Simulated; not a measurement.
**TiO2 (Pbcn):H_O, thermodynamic levels from a 96-atom cell**

Wanted: the transition levels of a hydrogen on a lattice site in TiO2 (Pbcn), from a cell of 96 host atoms with 1 O taken out and 1 H put in.

Calculated with an electronic-structure code; place-levels on r2SCAN runs: charge-transition levels and formation energies with image-charge correction and potential alignment at the atomic sites; PAW set soft_1.

### Step 1. The starting structure

The cell holds 96 atoms: 32 Ti, 63 O and 1 H. Its edges and angles: a = 9.092 Å, b = 11.028 Å, c = 9.789 Å, α = 90.0°, β = 90.0°, γ = 90.0°. It derives from TiO2 (space group Pbcn). Nearest the centre at fractional (0.386, 0.559, 0.540): H47 at 0.00 Å, Ti39 at 1.87 Å, Ti76 at 1.95 Å, Ti62 at 2.10 Å, O54 at 2.58 Å, O94 at 2.66 Å, O17 at 2.76 Å, O41 at 2.76 Å.

Screening for the image-charge correction: ε∞ = (8.12, 6.56, 7.66), ε0 = (96.87, 32.60, 88.33), computed on the host (DFPT, PBEsol, on the r2SCAN cell), and a cell off the functional's own equilibrium shifts the ionic part.

The cell's shortest repeat is 9.1 Å.

### Step 2. Charge states

A transition level is the Fermi level at which two charge states cost the same, so each charge needs its own total energy, at its own relaxed structure.

Each atom starts 0.05 Å or so off its site in a random direction. Forces are taken at one point at (¼, ¼, ¼). The cell holds 1 electron more than the neutral one, with a uniform background that keeps it neutral on the whole.

The sampling was tested on the host first: at the k-points planned (1x1x1 shifted 0.25 0.25 0.25) its energy lies 0.000 eV an atom from the dense-mesh value, under the bound of 0.02 eV set for this test; that bounds the host's error, not the defect's.

One of the inputs; charge, spin and start change from state to state.

qm1.relax/input.yaml reads:

```yaml
crystal:
  lattice:
    - [9.09219236, 0.0, 0.0]
    - [0.0, 11.02767219, 0.0]
    - [0.0, 0.0, 9.78926936]
  atoms:
    - { symbol: Ti, position: [0.25, 0.33790918, 0.375] }
    - { symbol: Ti, position: [0.0, 0.41209082, 0.125] }
[... 3 atom lines left out ...]
    - { symbol: O, position: [0.11443544, 0.44091944, 0.45958336] }
    - { symbol: O, position: [0.38556456, 0.44091944, 0.29041664] }
[... 9 atom lines left out ...]
    - { symbol: O, position: [0.36443544, 0.30908056, 0.54041664] }
[... 1 atom line left out ...]
    - { symbol: O, position: [0.38556456, 0.44091944, 0.79041664] }
[... 5 atom lines left out ...]
    - { symbol: Ti, position: [0.25, 0.83790918, 0.375] }
[... 7 atom lines left out ...]
    - { symbol: O, position: [0.36443544, 0.69091944, 0.29041664] }
[... 2 atom lines left out ...]
    - { symbol: O, position: [0.13556456, 0.69091944, 0.45958336] }
[... 2 atom lines left out ...]
    - { symbol: Ti, position: [0.25, 0.66209082, 0.625] }
[... 1 atom line left out ...]
    - { symbol: O, position: [0.36443544, 0.80908056, 0.54041664] }
[... 3 atom lines left out ...]
    - { symbol: O, position: [0.36443544, 0.69091944, 0.79041664] }
    - { symbol: O, position: [0.11443544, 0.55908056, 0.70958336] }
    - { symbol: H, position: [0.38556456, 0.55908056, 0.54041664] }
[... 6 atom lines left out ...]
    - { symbol: O, position: [0.61443544, 0.44091944, 0.45958336] }
[... 7 atom lines left out ...]
    - { symbol: Ti, position: [0.5, 0.41209082, 0.625] }
[... 13 atom lines left out ...]
    - { symbol: Ti, position: [0.5, 0.58790918, 0.375] }
[... 7 atom lines left out ...]
    - { symbol: O, position: [0.63556456, 0.69091944, 0.45958336] }
[... 2 atom lines left out ...]
    - { symbol: Ti, position: [0.75, 0.66209082, 0.625] }
    - { symbol: Ti, position: [0.5, 0.58790918, 0.875] }
[... 5 atom lines left out ...]
    - { symbol: O, position: [0.61443544, 0.55908056, 0.70958336] }
[... 1 atom line left out ...]
    - { symbol: O, position: [0.63556456, 0.69091944, 0.95958336] }
  host:
    repeats: [2, 2, 2]
    atoms:
      - { symbol: Ti, position: [0.5, 0.67581836, 0.75] }
      - { symbol: Ti, position: [0.0, 0.82418164, 0.25] }
      # ... 10 more atoms of the perfect host
total_charge: -1
basis:
  ecutwfc: 500
  xc_grid: 2
hamiltonian:
  xc: r2scan
  pseudopotentials: { kind: paw, paw: { folder: soft_1 } }
kpoints:
  mp_grid: { grid: [1, 1, 1], shift: [0.25, 0.25, 0.25] }
scf:
  occupations: { method: fixed }
  max_iter: 80
output:
  forces: true
  charged_corrections:
    epsilon: [8.12, 6.56, 7.66]
    static_epsilon: [96.87, 32.6, 88.33]
    defect_position: [0.385565, 0.559081, 0.540417]
relax:
  f_tol: 0.02
  max_steps: 80
  random_displacement: { amplitude: 0.05, seed: 6197 }
checkpoint:
  write: "../qm1.relax.run"
  compress: false
  write_wavefunctions: true
  write_every: 100000
```

On the command line:

```sh
> dft run input.yaml --threads 4 --pin off --max-ram 15073MiB --backend cpu --events-out ev --progress --plain --runs-dir out
```

The relaxed structure is kept and the sampling changed to a 2×2×2 shifted mesh.

The run of this state that the levels use, under r2SCAN:

qm1.point/input.yaml reads:

```yaml
crystal:
  checkpoint: "../qm1.relax.run"
  host: checkpoint
total_charge: -1
basis:
  ecutwfc: 500
  xc_grid: 2
hamiltonian:
  xc: r2scan
  pseudopotentials: { kind: paw, paw: { folder: soft_1 } }
kpoints:
  mp_grid: { grid: [2, 2, 2], shift: [0.5, 0.5, 0.5] }
scf:
  occupations: { method: fermi_dirac, width: 0.01 }
  max_iter: 80
output:
  forces: true
  eigenvalues: true
  charged_corrections:
    epsilon: [8.12, 6.56, 7.66]
    static_epsilon: [96.87, 32.6, 88.33]
    defect_position: [0.385565, 0.559081, 0.540417]
  eigenstates: { localisation: true }
  populations: true
  band_densities: [{ bands: [v1, v1] }, { bands: [c1, c1] }]
  write_density: true
  write_potential: true
  volumetric_format: npy
  elf: true
checkpoint:
  read: "../qm1.relax.run"
  write: "../qm1.point.run"
  compress: false
  write_wavefunctions: false
  write_every: 100000
```

Relaxations under r2SCAN at one point at (¼, ¼, ¼); times on 4 threads of Arm Neoverse V2, shared host:

| charge | moment (μB) | occupations | outcome | steps | largest displacement against the far atoms (Å) | time |
| --- | --- | --- | --- | --- | --- | --- |
| −1 | 0 | fixed | converged | 9 | 0.21 | 8.3 min |
| 0 | 1 | fixed | converged | 9 | 0.19 | 18 min |
| +1 | 0 | fixed | converged | 9 | 0.22 | 6.6 min |
| +2 | 1 | fixed | converged | 17 | 0.23 | 28 min |
| −1 | 2 | fixed | converged | 11 | 0.19 | 23 min |

Single points under r2SCAN at a 2×2×2 shifted mesh; times on 4 threads of Arm Neoverse V2, shared host:

| charge | moment (μB) | occupations | outcome | time |
| --- | --- | --- | --- | --- |
| −1 | 0 | fermi-dirac | converged | 5.8 min |
| 0 | 1 | fermi-dirac | converged | 11 min |
| +1 | 0 | fermi-dirac | converged | 4.3 min |
| +2 | 1 | fermi-dirac | converged | 11 min |
| −1 | 2 | fermi-dirac | converged | 12 min |

Distances (Å) from H47 to the nearest atoms after relaxation with r2SCAN:

| charge | moment (μB) | 1. | 2. | 3. | 4. | 5. | 6. |
| --- | --- | --- | --- | --- | --- | --- | --- |
| −1 | 0 | Ti 2.03 | Ti 2.05 | Ti 2.16 | O 2.57 | O 2.60 | O 2.70 |
| −1 | 2 | Ti 2.00 | Ti 2.05 | Ti 2.14 | O 2.58 | O 2.60 | O 2.73 |
| 0 | 1 | Ti 2.00 | Ti 2.04 | Ti 2.17 | O 2.57 | O 2.61 | O 2.72 |
| +1 | 0 | Ti 2.04 | Ti 2.09 | Ti 2.17 | O 2.53 | O 2.61 | O 2.72 |
| +2 | 1 | Ti 2.03 | Ti 2.09 | Ti 2.18 | O 2.53 | O 2.61 | O 2.72 |

### Step 3. Placing the levels, r2SCAN

A charged cell interacts with its images and the background, and its potential has another zero than the host's. place-levels removes the first by a point-charge model, screened by the static dielectric constant since the ions have relaxed around the charge, and the second by comparing potentials at atoms far from the defect.

The host is a run of the defect-free crystal in the same cutoffs, grids and k-points, so that basis and sampling errors cancel in part in the differences. Its band edges come from a run of the primitive cell that searches the zone for them. The host is run in a cell of 24 atoms on a matching mesh. Chemical potentials are energies per atom of O (O2 molecule) and H (H2 molecule), run with the same functional and cutoff.

levels.point.yaml reads:

```yaml
host:
  run: host.point.run
  levels_from: { run: edges.point.run }
states: [qm1.point.run, q0_M1.point.run, qp1.point.run, qp2_M1.point.run, qm1_M2.point.run]
geometry_from:
  qm1.point.run: qm1.relax.run
  q0_M1.point.run: q0_M1.relax.run
  qp1.point.run: qp1.relax.run
  qp2_M1.point.run: qp2_M1.relax.run
  qm1_M2.point.run: qm1_M2.relax.run
  host.point.run: host.relax.run
chemical_potentials:
  O:
    energy: -565.989614
    dataset: <sha256 of the dataset>
  H:
    energy: -15.945394
    dataset: "<sha256 of the dataset>"
epsilon: [8.12, 6.56, 7.66]
static_epsilon: [96.87, 32.6, 88.33]
vertical:
  - { from: qm1.point.run, to: qm1.point_neutral.run }
  - { from: qp1.point.run, to: qp1.point_neutral.run }
  - { from: qp2_M1.point.run, to: qp2_M1.point_neutral.run }
  - { from: qm1_M2.point.run, to: qm1_M2.point_neutral.run }
```

On the command line:

```sh
> dft place-levels levels.point.yaml -- --threads 4 --pin off --max-ram 15073MiB
```

Numbers of over 12 decimals in the logs are rounded to 6 here.

Log:

```text
[... repeated set-up lines and file paths are left out, and long positions are rounded to six places ...]
(+2/+1) 0.012 eV above the valence edge, 3.034 eV under the conduction edge
(+1/0) 3.048 eV above the valence edge, in the conduction band; not on the lower envelope
(0/-1) 3.017 eV above the valence edge, 0.029 eV under the conduction edge; not on the lower envelope
(+1/-1) 3.032 eV above the valence edge, 0.014 eV under the conduction edge: charges between them are lowest nowhere
formation energy of charge +2: +1.729 eV with the Fermi level at the valence edge
formation energy of charge +1: +1.741 eV with the Fermi level at the valence edge
formation energy of charge 0: +4.789 eV with the Fermi level at the valence edge
formation energy of charge -1: +7.806 eV with the Fermi level at the valence edge
vertical -1 to 0: no energy, since no alignment is typed
  the change from vertical[0].from (qm1.point.run) to vertical[0].to (qm1.point_neutral.run): by its potential at epsilon [8.12, 6.56, 7.66] it stands at 0.004 0.257 0.712, with an rms radius of about 6.8 Å (3.8 3.8 4.1 Å across the planes of the cell's [...]
vertical +1 to 0: no energy, since no alignment is typed
  the change from vertical[1].from (qp1.point.run) to vertical[1].to (qp1.point_neutral.run): by its potential at epsilon [8.12, 6.56, 7.66] it stands at 0.216 0.632 0.575, with an rms radius of about 6.1 Å (3.6 3.6 3.4 Å across the planes of the cell's [...]
vertical +2 to 0: no energy, since no alignment is typed
  the change from vertical[2].from (qp2_M1.point.run) to vertical[2].to (qp2_M1.point_neutral.run): by its potential at epsilon [8.12, 6.56, 7.66] it stands at 0.854 0.162 0.803, with an rms radius of about 4.0 Å (2.1 2.7 2.1 Å across the planes of the cell's [...]
vertical -1 to 0: no energy, since no alignment is typed
  the change from vertical[3].from (qm1_M2.point.run) to vertical[3].to (qm1_M2.point_neutral.run): by its potential at epsilon [8.12, 6.56, 7.66] it stands at 0.466 0.576 0.362, with an rms radius of about 4.5 Å (2.3 2.4 2.9 Å across the planes of the cell's [...]
  edges by r2scan of host.levels_from (edges.point.run), its mesh sampled to repeats of 27.28 Å (the valence edge +0.137 eV and the conduction edge -0.074 eV from those of the host's own run), gap 3.046 eV; the host is sampled to repeats of 26.72 Å
  the defect's cells are sampled to repeats of 26.72 Å, like sampling
  charge +2: -116147.2666 eV with its correction of -0.213 eV, at epsilon [96.87, 32.6, 88.33], aligned at sites: -0.1573 eV, mean over 63 atomic sites at or beyond 4.55 Å from the defect at [0.3856, 0.5591, 0.5404], with +0.000000 for the charge's moments [...]
  charge +1: -116138.6557 eV with its correction of -0.067 eV, at epsilon [96.87, 32.6, 88.33], aligned at sites: -0.0929 eV, mean over 63 atomic sites at or beyond 4.55 Å from the defect at [0.3856, 0.5591, 0.5404], with +0.000000 for the charge's moments [...]
  charge 0: +0.000 eV for its dipole among its images, +0.000 omitted
  charge -1: -116115.3925 eV with its correction of +0.035 eV, at epsilon [96.87, 32.6, 88.33], aligned at sites: -0.0096 eV, mean over 63 atomic sites at or beyond 4.55 Å from the defect at [0.3856, 0.5591, 0.5404], with +0.000000 for the charge's moments [...]
  charge -1: states[0] (qm1.point.run) stands 0.108 eV higher, with a moment of 0.00 μB against 2.00
  states[0] (qm1.point.run): levels filled in part (TS 0.018 eV): its energy is of no whole electron's
  of states[3] (qp2_M1.point.run): it parts from the run at its places by a charge that spreads by about 2.7 Å along one vector (1.9 Å or more is wide), by its potential at epsilon [8.12, 6.56, 7.66], taken for that of held ions (one typed too small widens [...]
  of states[2] (qp1.point.run): it parts from the run at its places by a charge that spreads by about 3.6 Å along one vector (1.6 Å or more is wide), by its potential at epsilon [8.12, 6.56, 7.66], taken for that of held ions (one typed too small widens it), [...]
  of states[1] (q0_M1.point.run): stability_check_not_made
  of states[4] (qm1_M2.point.run): it parts from the run at its places by a charge that spreads by about 2.9 Å along one vector (1.7 Å or more is wide), by its potential at epsilon [8.12, 6.56, 7.66], taken for that of held ions (one typed too small widens [...]
  of states[0] (qm1.point.run): it parts from the run at its places by a charge that spreads by about 4.1 Å along one vector (1.7 Å or more is wide), by its potential at epsilon [8.12, 6.56, 7.66], taken for that of held ions (one typed too small widens it), [...]
  vertical[0].from (qm1.point.run): levels filled in part (TS 0.018 eV): its energy is of no whole electron's
  of vertical[0].from (qm1.point.run): it parts from the run at its places by a charge that spreads by about 4.1 Å along one vector (1.7 Å or more is wide), by its potential at epsilon [8.12, 6.56, 7.66], taken for that of held ions (one typed too small [...]
  vertical[0].to (qm1.point_neutral.run): levels filled in part (TS 0.002 eV): its energy is of no whole electron's
  of vertical[0].to (qm1.point_neutral.run): stability_check_not_made
  of vertical[1].from (qp1.point.run): it parts from the run at its places by a charge that spreads by about 3.6 Å along one vector (1.6 Å or more is wide), by its potential at epsilon [8.12, 6.56, 7.66], taken for that of held ions (one typed too small [...]
  vertical[1].to (qp1.point_neutral.run): levels filled in part (TS 0.013 eV): its energy is of no whole electron's
  of vertical[1].to (qp1.point_neutral.run): stability_check_not_made
  of vertical[2].from (qp2_M1.point.run): its moments differ from the host's by 1.0 Bohr magnetons in all (their sizes sum to 1.0), and by over 0.25 at 1 of the sites, 1 far from the defect: check that it is in the host's magnetic order and in its lowest [...]
  vertical[2].to (qp2_M1.point_neutral.run): levels filled in part (TS 0.013 eV): its energy is of no whole electron's
  of vertical[2].to (qp2_M1.point_neutral.run): 1 atoms far from the defect have another moment or other orbitals than at the change's other end, and its energy holds that difference: end both runs in one magnetic state; [...]
  of vertical[3].from (qm1_M2.point.run): its displacements don't fall off away from the defect: farther atoms stand 0.012 Å off the host's places. [...]
  of vertical[3].to (qm1_M2.point_neutral.run): its displacements don't fall off away from the defect: farther atoms stand 0.012 Å off the host's places. [...]
```

Run time: 0.75 s. Hardware: 4 threads of Arm Neoverse V2, shared host.

Under r2SCAN the gap is 3.05 eV, (+2/+1) 0.01, (+1/0) 3.05, (0/−1) 3.02 eV; the steps are inverted, so the lowest state changes at (+1/−1) 3.03 eV.

Levels between the charges placed, in eV above the valence top:

|  | gap (eV) | (+2/+1) | (+1/0) | (0/−1) |
| --- | --- | --- | --- | --- |
| r2SCAN | 3.05 | 0.01 | 3.05 | 3.02 |

Corrections by state:

| charge | moment (μB) | image terms and alignment (eV) | band filling (eV) | ε used | over the lowest of its charge, as the program ranks them, band filling apart (eV) |
| --- | --- | --- | --- | --- | --- |
| +2 | 1.0 | -0.213 | - | principal values (32.60, 88.33, 96.87) | 0.000 |
| +1 | 0.0 | -0.067 | - | principal values (32.60, 88.33, 96.87) | 0.000 |
| 0 | 1.0 | 0.000 | - | - | 0.000 |
| −1 | 2.0 | 0.035 | - | principal values (32.60, 88.33, 96.87) | 0.000 |
| −1 | 0.0 | 0.023 | - | principal values (32.60, 88.33, 96.87) | 0.108 |

The charged structures listed were also run neutral, and place-levels reads from each pair, by the potential or the spins, how wide the charge is by which they differ; that can be the carrier of either run.

| charge | rms radius (Å) | spread where it is widest against the cell (Å) | wide from (Å) | reading |
| --- | --- | --- | --- | --- |
| +2 | 4.0 | 2.74 | 1.91 | wide |
| +1 | 6.1 | 3.59 | 1.57 | wide |
| −1 | 4.5 | 2.93 | 1.70 | wide |

The neutral runs of these pairs need not share the spin of the lowest neutral state, and very wide values only mean spread over the cell.

From the program's caveats on the states, each cut to its opening words:

- charge +2 (1 μB): it parts from the run at its places by a charge that spreads by about 2.7 Å along one vector (1.9 Å or more is wide), by its potential at epsilon [8.12, 6.56, [...]
- charge +2 (1 μB): its alignment with the host at atomic sites is doubtful: the mean over the far sites moves by +0.0876 eV from their farther parts to their nearer, more than [...]
- charge +2 (1 μB): its moments differ from the host's by 1.0 Bohr magnetons in all (their sizes sum to 1.0), and by over 0.25 at 1 of the sites, 1 far from the defect: check that [...]
- charge +2 (1 μB): its displacements don't fall off away from the defect: farther atoms stand 0.05 Å off the host's places
- charge +2 (1 μB), 0 (1 μB), −1 (2 μB): flagged: stability check not made
- charge +1: it parts from the run at its places by a charge that spreads by about 3.6 Å along one vector (1.6 Å or more is wide), by its potential at epsilon [8.12, 6.56, [...]
- charge −1 (2 μB): it parts from the run at its places by a charge that spreads by about 2.9 Å along one vector (1.7 Å or more is wide), by its potential at epsilon [8.12, 6.56, [...]
- charge −1 (2 μB): its displacements don't fall off away from the defect: farther atoms stand 0.012 Å off the host's places
- charge −1: it parts from the run at its places by a charge that spreads by about 4.1 Å along one vector (1.7 Å or more is wide), by its potential at epsilon [8.12, 6.56, [...]

The host's formation energy from the elements is -3.318 eV per atom; it sets how far the chemical potentials can move.

Limit set by the element alone; other compounds of these elements are not counted. Chemical potentials from the elements' reference states: O 0.00 eV, Ti -9.95 eV, H 0.00 eV. Formation energy by charge state (O-rich; gap 3.05 eV):

| charge | at valence top (eV) | at conduction bottom (eV) | correction included (eV) |
| --- | --- | --- | --- |
| +2 | 1.73 | 7.82 | -0.21 |
| +1 | 1.74 | 4.79 | -0.07 |
| 0 | 4.79 | 4.79 | 0.00 |
| −1 | 7.81 | 4.76 | 0.03 |

(Fermi level (eV), lowest formation energy (eV)): (0.00, 1.73), (0.28, 2.02), (0.55, 2.29), (0.83, 2.57), (1.11, 2.85), (1.38, 3.12), (1.66, 3.40), (1.94, 3.68), (2.22, 3.96), (2.49, 4.23), (2.77, 4.51), (3.05, 4.76)

Limit set by the element alone; other compounds of these elements are not counted. Chemical potentials from the elements' reference states: Ti 0.00 eV, O -4.98 eV, H 0.00 eV. Formation energy by charge state (Ti-rich; gap 3.05 eV):

| charge | at valence top (eV) | at conduction bottom (eV) | correction included (eV) |
| --- | --- | --- | --- |
| +2 | -3.25 | 2.84 | -0.21 |
| +1 | -3.24 | -0.19 | -0.07 |
| 0 | -0.19 | -0.19 | 0.00 |
| −1 | 2.83 | -0.22 | 0.03 |

```
Fermi level (eV)  lowest formation energy (eV)
            0.00                         -3.25
            0.28                         -2.96
            0.55                         -2.68
            0.83                         -2.41
            1.11                         -2.13
            1.38                         -1.85
            1.66                         -1.57
            1.94                         -1.30
            2.22                         -1.02
            2.49                         -0.74
            2.77                         -0.47
            3.05                         -0.22
```

(Continued in part 2 of 2.)

[Logs are printed without paths, hosts, clocks, repeated set-up lines and the standing remarks that a program may print on its own settings, such as how far it seeks lower states.]

[Hosts, paths, dates, database ids (printed as entryN), source tags and the programs' standing remarks are cut or masked in the printed files.]

[Where a table of states has a column of steps, it counts the stored structures, which are thinned; the runs took as many ionic steps or more.]

[A defect's name tells the site on which it was built; relaxed atoms can leave that site.]

[For some hosts the program warned that the k-mesh of the response run may be too coarse for force constants and the static dielectric constant; such warnings are not shown here.]
